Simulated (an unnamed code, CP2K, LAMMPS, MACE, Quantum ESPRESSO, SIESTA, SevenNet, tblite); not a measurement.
# Running Li+ PF6- in diethyl carbonate and 1,3-dioxolane at 300 K (100 atoms) with CP2K

Aim: run Li+ PF6- in diethyl carbonate and 1,3-dioxolane at 300 K (100 atoms) in CP2K and see how near its forces come to a plane-wave reference.

Calculated with CP2K 2026.2; the method is named at each step.

## Step 1: The starting structure

The cell holds 100 atoms: 21 C, 13 O, 42 H, 3 P, 18 F and 3 Li. Cell: a = 10.579 Å, b = 10.579 Å, c = 10.579 Å, α = 90.0°, β = 90.0°, γ = 90.0°. 3 diethyl carbonate, 2 1,3-dioxolane, 3 Li+, 3 PF6- placed at random, at 1.34 g/cm³; overlaps pushed apart, then 10 ps at 550 K with stiff harmonic cages for PF6 and BF4 with UFF radii; Joung-Cheatham ions (J. Phys. Chem. B 112, 9020 (2008)); MMFF94 bonds, angles, torsions, charges and radii (Halgren, J. Comput. Chem. 17, 490 (1996)) in harmonic and 12-6 forms; charges of ions scaled by 0.8. Snapshot after 30 ps at 300 K and fixed volume.

The yardstick, on the same geometry:

| Property | Result |
| --- | --- |
| method | Kohn-Sham DFT, PBE, PAW, plane waves (unnamed code); cutoff 420 eV, Γ point, fermi-dirac smearing of 0.05 eV; PAW set soft_2 |
| r.m.s. force component | 0.9538 eV/Å |
| longest force | 3.206 eV/Å |
| pressure | 2.823 GPa |
| gap (highest filled to lowest empty level) | 4.973 eV |
| SCF cycles | 10 |
| time | 13 s on 4 threads of Arm Neoverse V2, shared host |
| CPU time | 46 s |

## Step 2: PBE, DZVP-MOLOPT-SR, 800/50 Ry, OT DIIS

Method: Kohn-Sham DFT, PBE, GTH-PBE pseudopotentials, Gaussian and plane waves, DZVP-MOLOPT-SR-GTH, orbital transformation.

The input, input.inp:

```
&GLOBAL
  PROJECT cell
  RUN_TYPE ENERGY_FORCE
  PRINT_LEVEL LOW
&END GLOBAL
&FORCE_EVAL
  METHOD QS
  STRESS_TENSOR ANALYTICAL
  &DFT
    BASIS_SET_FILE_NAME BASIS_MOLOPT
    POTENTIAL_FILE_NAME GTH_POTENTIALS
    &MGRID
      CUTOFF 800
      REL_CUTOFF 50
      NGRIDS 5
    &END MGRID
    &QS
      EPS_DEFAULT 1.0E-12
    &END QS
    &SCF
      SCF_GUESS ATOMIC
      EPS_SCF 1.0E-06
      MAX_SCF 30
      &OT
        MINIMIZER DIIS
        PRECONDITIONER FULL_ALL
        ENERGY_GAP 0.001
      &END OT
      &OUTER_SCF
        EPS_SCF 1.0E-06
        MAX_SCF 8
      &END OUTER_SCF
      &PRINT
        &RESTART OFF
        &END RESTART
      &END PRINT
    &END SCF
    &XC
      &XC_FUNCTIONAL PBE
      &END XC_FUNCTIONAL
    &END XC
    &PRINT
      &MULLIKEN ON
      &END MULLIKEN
      &HIRSHFELD ON
        SHAPE_FUNCTION DENSITY
      &END HIRSHFELD
      &MO_CUBES
        NHOMO 1
        NLUMO 4
        WRITE_CUBE F
      &END MO_CUBES
    &END PRINT
  &END DFT
  &SUBSYS
    &CELL
      A 10.57902 0.00000 0.00000
      B 0.00000 10.57902 0.00000
      C 0.00000 0.00000 10.57902
    &END CELL
    &COORD
      SCALED
      C 0.10581 0.93968 0.11612
      C 0.11143 0.03579 0.01272
      O 0.19625 0.98735 0.91960
      C 0.21722 0.07381 0.83156
      O 0.16877 0.17966 0.82341
      O 0.30568 0.03671 0.74298
      C 0.31861 0.12813 0.64027
      C 0.38990 0.24514 0.68470
      H 0.04139 0.97140 0.19182
      H 0.07044 0.85582 0.07456
      H 0.20043 0.91166 0.14546
      H 0.15320 0.12748 0.04356
      H 0.01791 0.04536 0.96210
      H 0.37334 0.08353 0.56586
      H 0.22578 0.14684 0.59694
      H 0.45422 0.22833 0.76033
      H 0.31460 0.31356 0.70877
      H 0.43660 0.28632 0.60650
      C 0.70849 0.56713 0.86243
      C 0.83304 0.62535 0.82822
      O 0.84975 0.58342 0.70299
      C 0.92136 0.48085 0.68041
      O 0.96066 0.40968 0.76513
      O 0.93286 0.45311 0.55714
      C 0.02456 0.36206 0.52646
      C 0.12682 0.41978 0.44387
      H 0.62787 0.60633 0.81064
      H 0.69839 0.46082 0.84464
      H 0.67484 0.57599 0.96257
      H 0.90243 0.59058 0.89211
      H 0.82824 0.72380 0.83292
      H 0.07011 0.32186 0.60992
      H 0.96224 0.29614 0.46955
      H 0.18682 0.48567 0.49434
      H 0.08275 0.47425 0.36455
      H 0.18633 0.35013 0.41012
      C 0.58589 0.51947 0.43529
      C 0.58179 0.65684 0.47093
      O 0.49489 0.71760 0.38253
      C 0.41848 0.80163 0.44553
      O 0.41895 0.82662 0.55506
      O 0.32604 0.83398 0.36357
      C 0.21755 0.89514 0.40603
      C 0.10585 0.80473 0.40684
      H 0.50434 0.46699 0.45231
      H 0.60528 0.50936 0.33103
      H 0.66664 0.47153 0.49025
      H 0.67938 0.69391 0.45735
      H 0.55579 0.66103 0.57541
      H 0.23541 0.92804 0.50379
      H 0.20608 0.97930 0.34639
      H 0.12364 0.74903 0.32562
      H 0.02238 0.86626 0.38624
      H 0.09204 0.74914 0.49124
      C 0.58920 0.86844 0.13258
      C 0.48687 0.84070 0.03988
[... 40 atom lines left out ...]
      F 0.00023 0.22576 0.23507
      Li 0.45762 0.87041 0.74658
      Li 0.67424 0.13430 0.24939
      Li 0.07172 0.32263 0.86448
    &END COORD
    &KIND C
      BASIS_SET DZVP-MOLOPT-SR-GTH-q4
      POTENTIAL GTH-PBE-q4
    &END KIND
    &KIND O
      BASIS_SET DZVP-MOLOPT-SR-GTH-q6
      POTENTIAL GTH-PBE-q6
    &END KIND
    &KIND H
      BASIS_SET DZVP-MOLOPT-SR-GTH-q1
      POTENTIAL GTH-PBE-q1
    &END KIND
    &KIND P
      BASIS_SET DZVP-MOLOPT-SR-GTH-q5
      POTENTIAL GTH-PBE-q5
    &END KIND
    &KIND F
      BASIS_SET DZVP-MOLOPT-SR-GTH-q7
      POTENTIAL GTH-PBE-q7
    &END KIND
    &KIND Li
      BASIS_SET DZVP-MOLOPT-SR-GTH-q3
      POTENTIAL GTH-PBE-q3
    &END KIND
  &END SUBSYS
  &PRINT
    &FORCES ON
    &END FORCES
    &STRESS_TENSOR ON
    &END STRESS_TENSOR
  &END PRINT
&END FORCE_EVAL
```

Started as:

```console
> OMP_NUM_THREADS=2 cp2k.psmp -i input.inp > output.txt
```

Numbers of over 12 decimals in the logs are rounded to 6 here.

Log:

```text
CP2K| version string:                                       CP2K version 2026.2
 CP2K| Input file name                                                 input.inp
 GLOBAL| Basis set file name                                        BASIS_MOLOPT
 GLOBAL| Potential file name                                      GTH_POTENTIALS
 GLOBAL| Run type                                                   ENERGY_FORCE
 GLOBAL| Total number of message passing processes                             1
 GLOBAL| Number of threads for this process                                    2
 TOTAL NUMBERS AND MAXIMUM NUMBERS
  Total number of            - Atomic kinds:                                   6
                             - Atoms:                                        100
                             - Shell sets:                                   100
                             - Shells:                                       413
                             - Primitive Cartesian functions:                497
                             - Cartesian basis functions:                    998
                             - Spherical basis functions:                    943
  Maximum angular momentum of- Orbital basis functions:                        2
                             - Local part of the GTH pseudopotential:          6
                             - Non-local part of the GTH pseudopotential:      2
 SCF PARAMETERS         Density guess:                                    ATOMIC
                        max_scf:                                              30
                        eps_scf:                                        1.00E-06
                        Outer loop SCF in use
                        eps_scf                                         1.00E-06
                        max_scf                                                8
 Extrapolation method: initial_guess
 Number of electrons:                                                        354
[... lines left out ...]
  Step     Update method    Convergence         Total energy    Change
[... lines left out ...]
  Total energy:                                              -832.037825
[... lines left out ...]
                                         using   7 DIIS vectors
                                         safer DIIS on
  Preconditioner : FULL_ALL            : diagonalization, state selective
  Precond_solver : DEFAULT
  stepsize       :    0.15000000                  energy_gap     :    0.00100000
  eps_taylor     :   0.10000E-15                  max_taylor     :             4
  ----------------------------------- OT ---------------------------------------
  Step     Update method      Convergence         Total energy    Change
[...]
4 OT DIIS     0.15E+00     0.00000153      -832.0379041620 -2.37E-06
     5 OT DIIS     0.15E+00     0.00000038      -832.0379041761 -1.41E-08
  *** SCF run converged in     5 steps ***
  Electronic density on regular grids:       -354.0000000000        0.0000000000
  Core density on regular grids:              353.9999999998       -0.0000000002
  Total charge density on r-space grids:       -0.0000000002
  Total charge density g-space grids:          -0.0000000002
  Overlap energy of the core charge distribution:               1.69733e-05
  Self energy of the core charge distribution:              -2104.983532
  Core Hamiltonian energy:                                    606.288477
  Hartree energy:                                             860.245773
  Exchange-correlation energy:                               -193.588639
  Total energy:                                              -832.037904
  outer SCF iter =    2 RMS gradient =   0.38E-06 energy =       -832.0379041761
  outer SCF loop converged in   2 iterations or   35 steps
 !-----------------------------------------------------------------------------!
                     Mulliken Population Analysis
 #  Atom  Element  Kind  Atomic population                           Net charge
       1     C        1          4.229427                             -0.229427
       2     C        1          4.033288                             -0.033288
       3     O        2          6.064848                             -0.064848
[...]
99     Li       6          2.285937                              0.714063
     100     Li       6          2.350074                              0.649926
 # Total charge                            354.000000                 -0.000000
 !-----------------------------------------------------------------------------!
 !-----------------------------------------------------------------------------!
                           Hirshfeld Charges
  #Atom  Element  Kind  Ref Charge     Population                    Net charge
      1       C      1       4.000          4.131                        -0.131
      2       C      1       4.000          4.004                        -0.004
      3       O      2       6.000          6.050                        -0.050
[...]
99       Li     6       3.000          2.770                         0.230
    100       Li     6       3.000          2.757                         0.243
  Total Charge                                                           -0.000
 !-----------------------------------------------------------------------------!
  Eigenvalues of the occupied subspace spin            1
      -1.70178176     -1.68773504     -1.66343652     -1.00715181
      -1.00228605     -0.99640825     -0.93875974     -0.93863164
      -0.93620102     -0.92055325     -0.91877147     -0.91832000
[...]
-0.09226180     -0.08672071     -0.08375543     -0.07867225
      -0.05868713
 Fermi Energy [eV] :   -1.596958
  Using OT eigensolver for additional unoccupied orbitals spin            1
  Lowest Eigenvalues of the unoccupied subspace spin            1
 OT| Eigensolver reached convergence in 213 iterations
       0.12329017      0.13644843      0.14075982      0.14914804
 HOMO - LUMO gap [eV] :    4.951854
 ENERGY| Total FORCE_EVAL ( QS ) energy [hartree]           -832.037904
 FORCES| Atomic forces [hartree/bohr]
 FORCES|   Atom     x               y               z               |f|
 FORCES|      1 -1.65464583E-03  8.01153001E-03  1.01979165E-03   8.24393359E-03
 FORCES|      2 -2.09536518E-02  1.73780965E-02  9.89770251E-03   2.89658122E-02
 FORCES|      3  2.62725821E-02 -3.34880210E-03 -3.13733122E-02   4.10578587E-02
[...]
FORCES|     99  1.14098224E-02 -3.74494913E-03  1.82796757E-03   1.21470225E-02
 FORCES|    100 -1.38861497E-03  1.68070832E-03  5.64692639E-03   6.05316526E-03
 FORCES| Sum     1.21107751E-03  3.05380306E-03 -1.92985323E-03
 FORCES| Total atomic force                                       3.81008601E-03
 STRESS| Analytical stress tensor [bar]
 STRESS|                        x                   y                   z
 STRESS|      x        3.04013262126E+04   8.01380277217E+03  -9.59974043885E+03
 STRESS|      y        8.01380277217E+03   5.71139927097E+04   1.64648897592E+03
 STRESS|      z       -9.59974043885E+03   1.64648897592E+03   2.12281846577E+04
 STRESS| 1/3 Trace                                             3.62478345267E+04
```

Banners, paths, timers and routine set-up lines are dropped from the logs unmarked, and long logs keep their key lines alone; longer cuts are marked.

Compared with the plane-wave run:

```yaml
r_m_s_force_component: 1.017 eV/Å
r_m_s_difference_of_force_components: 131.7 meV/Å
longest_difference_of_force_vectors: 603.3 meV/Å
force_difference_over_r_m_s_force: 13.81 %
slope_of_forces_against_the_reference_s: 1.059
correlation_of_force_components: 0.9931
spacing_of_highest_filled_and_lowest_empty_level: 4.952 eV
gap_difference: -0.0206 eV
pressure: 3.625 GPa
pressure_difference: 0.8023 GPa
```

Length of the force difference by element (eV/Å):

```csv
element,atoms,mean,most
C,21,0.27,0.50
F,18,0.29,0.39
H,42,0.049,0.12
Li,3,0.055,0.070
O,13,0.33,0.60
P,3,0.12,0.14
```

A closer look about P84, one of the 3 P atoms: 9 atoms, nearest first, numbered in the order of the input, with positions taken from that point.

| atom | x | y | z | distance (Å) | Hirshfeld charge (e) | Fx | Fy | Fz (eV/Å) |
| --- | --- | --- | --- | --- | --- | --- | --- | --- |
| P84 | 0.00 | 0.00 | 0.00 | 0.00 | 0.50 | 1.77 | -2.27 | -0.76 |
| F90 | -0.30 | 1.50 | 0.00 | 1.53 | -0.11 | -0.78 | 2.96 | 0.57 |
| F87 | 0.40 | -1.52 | -0.20 | 1.58 | -0.17 | -0.30 | -2.52 | 1.11 |
| F89 | 1.26 | 0.16 | 1.01 | 1.62 | -0.18 | 0.04 | 0.63 | 0.15 |
| F86 | -1.23 | -0.27 | -1.04 | 1.63 | -0.16 | -1.65 | 0.04 | -1.12 |
| F85 | -1.04 | -0.30 | 1.23 | 1.64 | -0.13 | -0.03 | -0.16 | 0.72 |
| F88 | 0.94 | 0.19 | -1.36 | 1.67 | -0.18 | 0.74 | 1.08 | -0.81 |
| Li99 | -0.24 | 0.77 | -3.12 | 3.22 | 0.23 | 0.59 | -0.19 | 0.09 |
| H14 | -3.42 | 0.24 | 0.23 | 3.44 | 0.03 | 0.25 | -0.75 | 0.12 |

Forces lie 14 % from the reference's.

## Step 3: PBE, DZVP-MOLOPT-SR, 560/50 Ry, OT DIIS

Method: Kohn-Sham DFT, PBE, GTH-PBE pseudopotentials, Gaussian and plane waves, DZVP-MOLOPT-SR-GTH, orbital transformation.

Edit input.inp of step 2 so:

```diff
@@ -12,5 +12,4 @@
     &MGRID
-      CUTOFF 800
+      CUTOFF 560
       REL_CUTOFF 50
-      NGRIDS 5
     &END MGRID
```

Started as:

```console
> OMP_NUM_THREADS=1 mpirun -np 4 cp2k.psmp -i input.inp > output.txt
```

Log:

```text
CP2K| version string:                                       CP2K version 2026.2
 CP2K| Input file name                                                 input.inp
 GLOBAL| Basis set file name                                        BASIS_MOLOPT
 GLOBAL| Potential file name                                      GTH_POTENTIALS
 GLOBAL| Run type                                                   ENERGY_FORCE
 GLOBAL| Total number of message passing processes                             4
 GLOBAL| Number of threads for this process                                    1
 TOTAL NUMBERS AND MAXIMUM NUMBERS
  Total number of            - Atomic kinds:                                   6
                             - Atoms:                                        100
[... lines left out ...]
 Number of electrons:                                                        354
[... lines left out ...]
  Step     Update method    Convergence         Total energy    Change
[... lines left out ...]
  Total energy:                                              -832.038547
[... lines left out ...]
  Step     Update method    Convergence         Total energy    Change
[... lines left out ...]
  *** SCF run converged in     5 steps ***
[... lines left out ...]
  Total energy:                                              -832.038626
[... lines left out ...]
  outer SCF loop converged in   2 iterations or   35 steps
[... lines left out ...]
  Total Charge                                                           -0.000
 !-----------------------------------------------------------------------------!
  Eigenvalues of the occupied subspace spin            1
      -1.70176828     -1.68773165     -1.66343273     -1.00714432
      -1.00227930     -0.99640952     -0.93875609     -0.93862085
      -0.93619922     -0.92054954     -0.91875675     -0.91833796
[...]
-0.09225550     -0.08672211     -0.08375735     -0.07867820
      -0.05866526
 Fermi Energy [eV] :   -1.596363
  Using OT eigensolver for additional unoccupied orbitals spin            1
  Lowest Eigenvalues of the unoccupied subspace spin            1
 OT| Eigensolver reached convergence in 213 iterations
       0.12328624      0.13642699      0.14075391      0.14910861
 HOMO - LUMO gap [eV] :    4.951152
 ENERGY| Total FORCE_EVAL ( QS ) energy [hartree]           -832.038626
 FORCES| Atomic forces [hartree/bohr]
 FORCES|   Atom     x               y               z               |f|
 FORCES|      1 -1.64735240E-03  8.02665498E-03  1.00878637E-03   8.25582279E-03
 FORCES|      2 -2.09409478E-02  1.73942037E-02  9.89282336E-03   2.89646262E-02
 FORCES|      3  2.58427041E-02 -3.59888807E-03 -3.21131771E-02   4.13769682E-02
[...]
FORCES|     99  1.14143179E-02 -3.75371023E-03  1.82904251E-03   1.21541100E-02
 FORCES|    100 -1.38932626E-03  1.68274615E-03  5.64190949E-03   6.04921521E-03
 FORCES| Sum     1.49925481E-02  1.08015864E-03  8.41051773E-03
 FORCES| Total atomic force                                       1.72244028E-02
 STRESS| Analytical stress tensor [bar]
 STRESS|                        x                   y                   z
 STRESS|      x        3.05355827872E+04   8.01028189262E+03  -9.60176148812E+03
 STRESS|      y        8.01028189262E+03   5.72271704935E+04   1.65803115467E+03
 STRESS|      z       -9.60176148812E+03   1.65803115467E+03   2.12443531889E+04
 STRESS| 1/3 Trace                                             3.63357021565E+04
```

Numbers from this run, and their distance from the reference:

```yaml
r_m_s_force_component: 1.019 eV/Å
r_m_s_difference_of_force_components: 142.7 meV/Å
longest_difference_of_force_vectors: 622.7 meV/Å
force_difference_over_r_m_s_force: 14.96 %
slope_of_forces_against_the_reference_s: 1.059
correlation_of_force_components: 0.9917
spacing_of_highest_filled_and_lowest_empty_level: 4.951 eV
gap_difference: -0.0213 eV
pressure: 3.634 GPa
pressure_difference: 0.8111 GPa
energy_less_the_same_level_run_s: -0.1963 meV/atom
r_m_s_force_difference_from_the_same_level_run: 70.13 meV/Å
```

Against the first run (14 %), the force difference from the reference is 15 %: the grid matters here.

The forces add up to 0.89 eV/Å instead of zero, usually a sign of too coarse a grid.

(Part 1 of 3 ends here.)

[Also dropped from logs without a mark: logging warnings of Python, and SIESTA's first energy breakdown and zero terms.]

[Logs are printed without paths, hosts, clocks, repeated set-up lines and the standing remarks that a program may print on its own settings, such as how far it seeks lower states.]

[Hosts, paths, dates, database ids (printed as entryN), source tags and the programs' standing remarks are cut or masked in the printed files.]

[The MMFF94 radii named for the starting cell were scaled by 0.96; in molecules described by MMFF94, hydrogen bound to N, O or S took a small fixed 12-6 site in their place.]

[This study's Quantum ESPRESSO runs used version 7.5.]
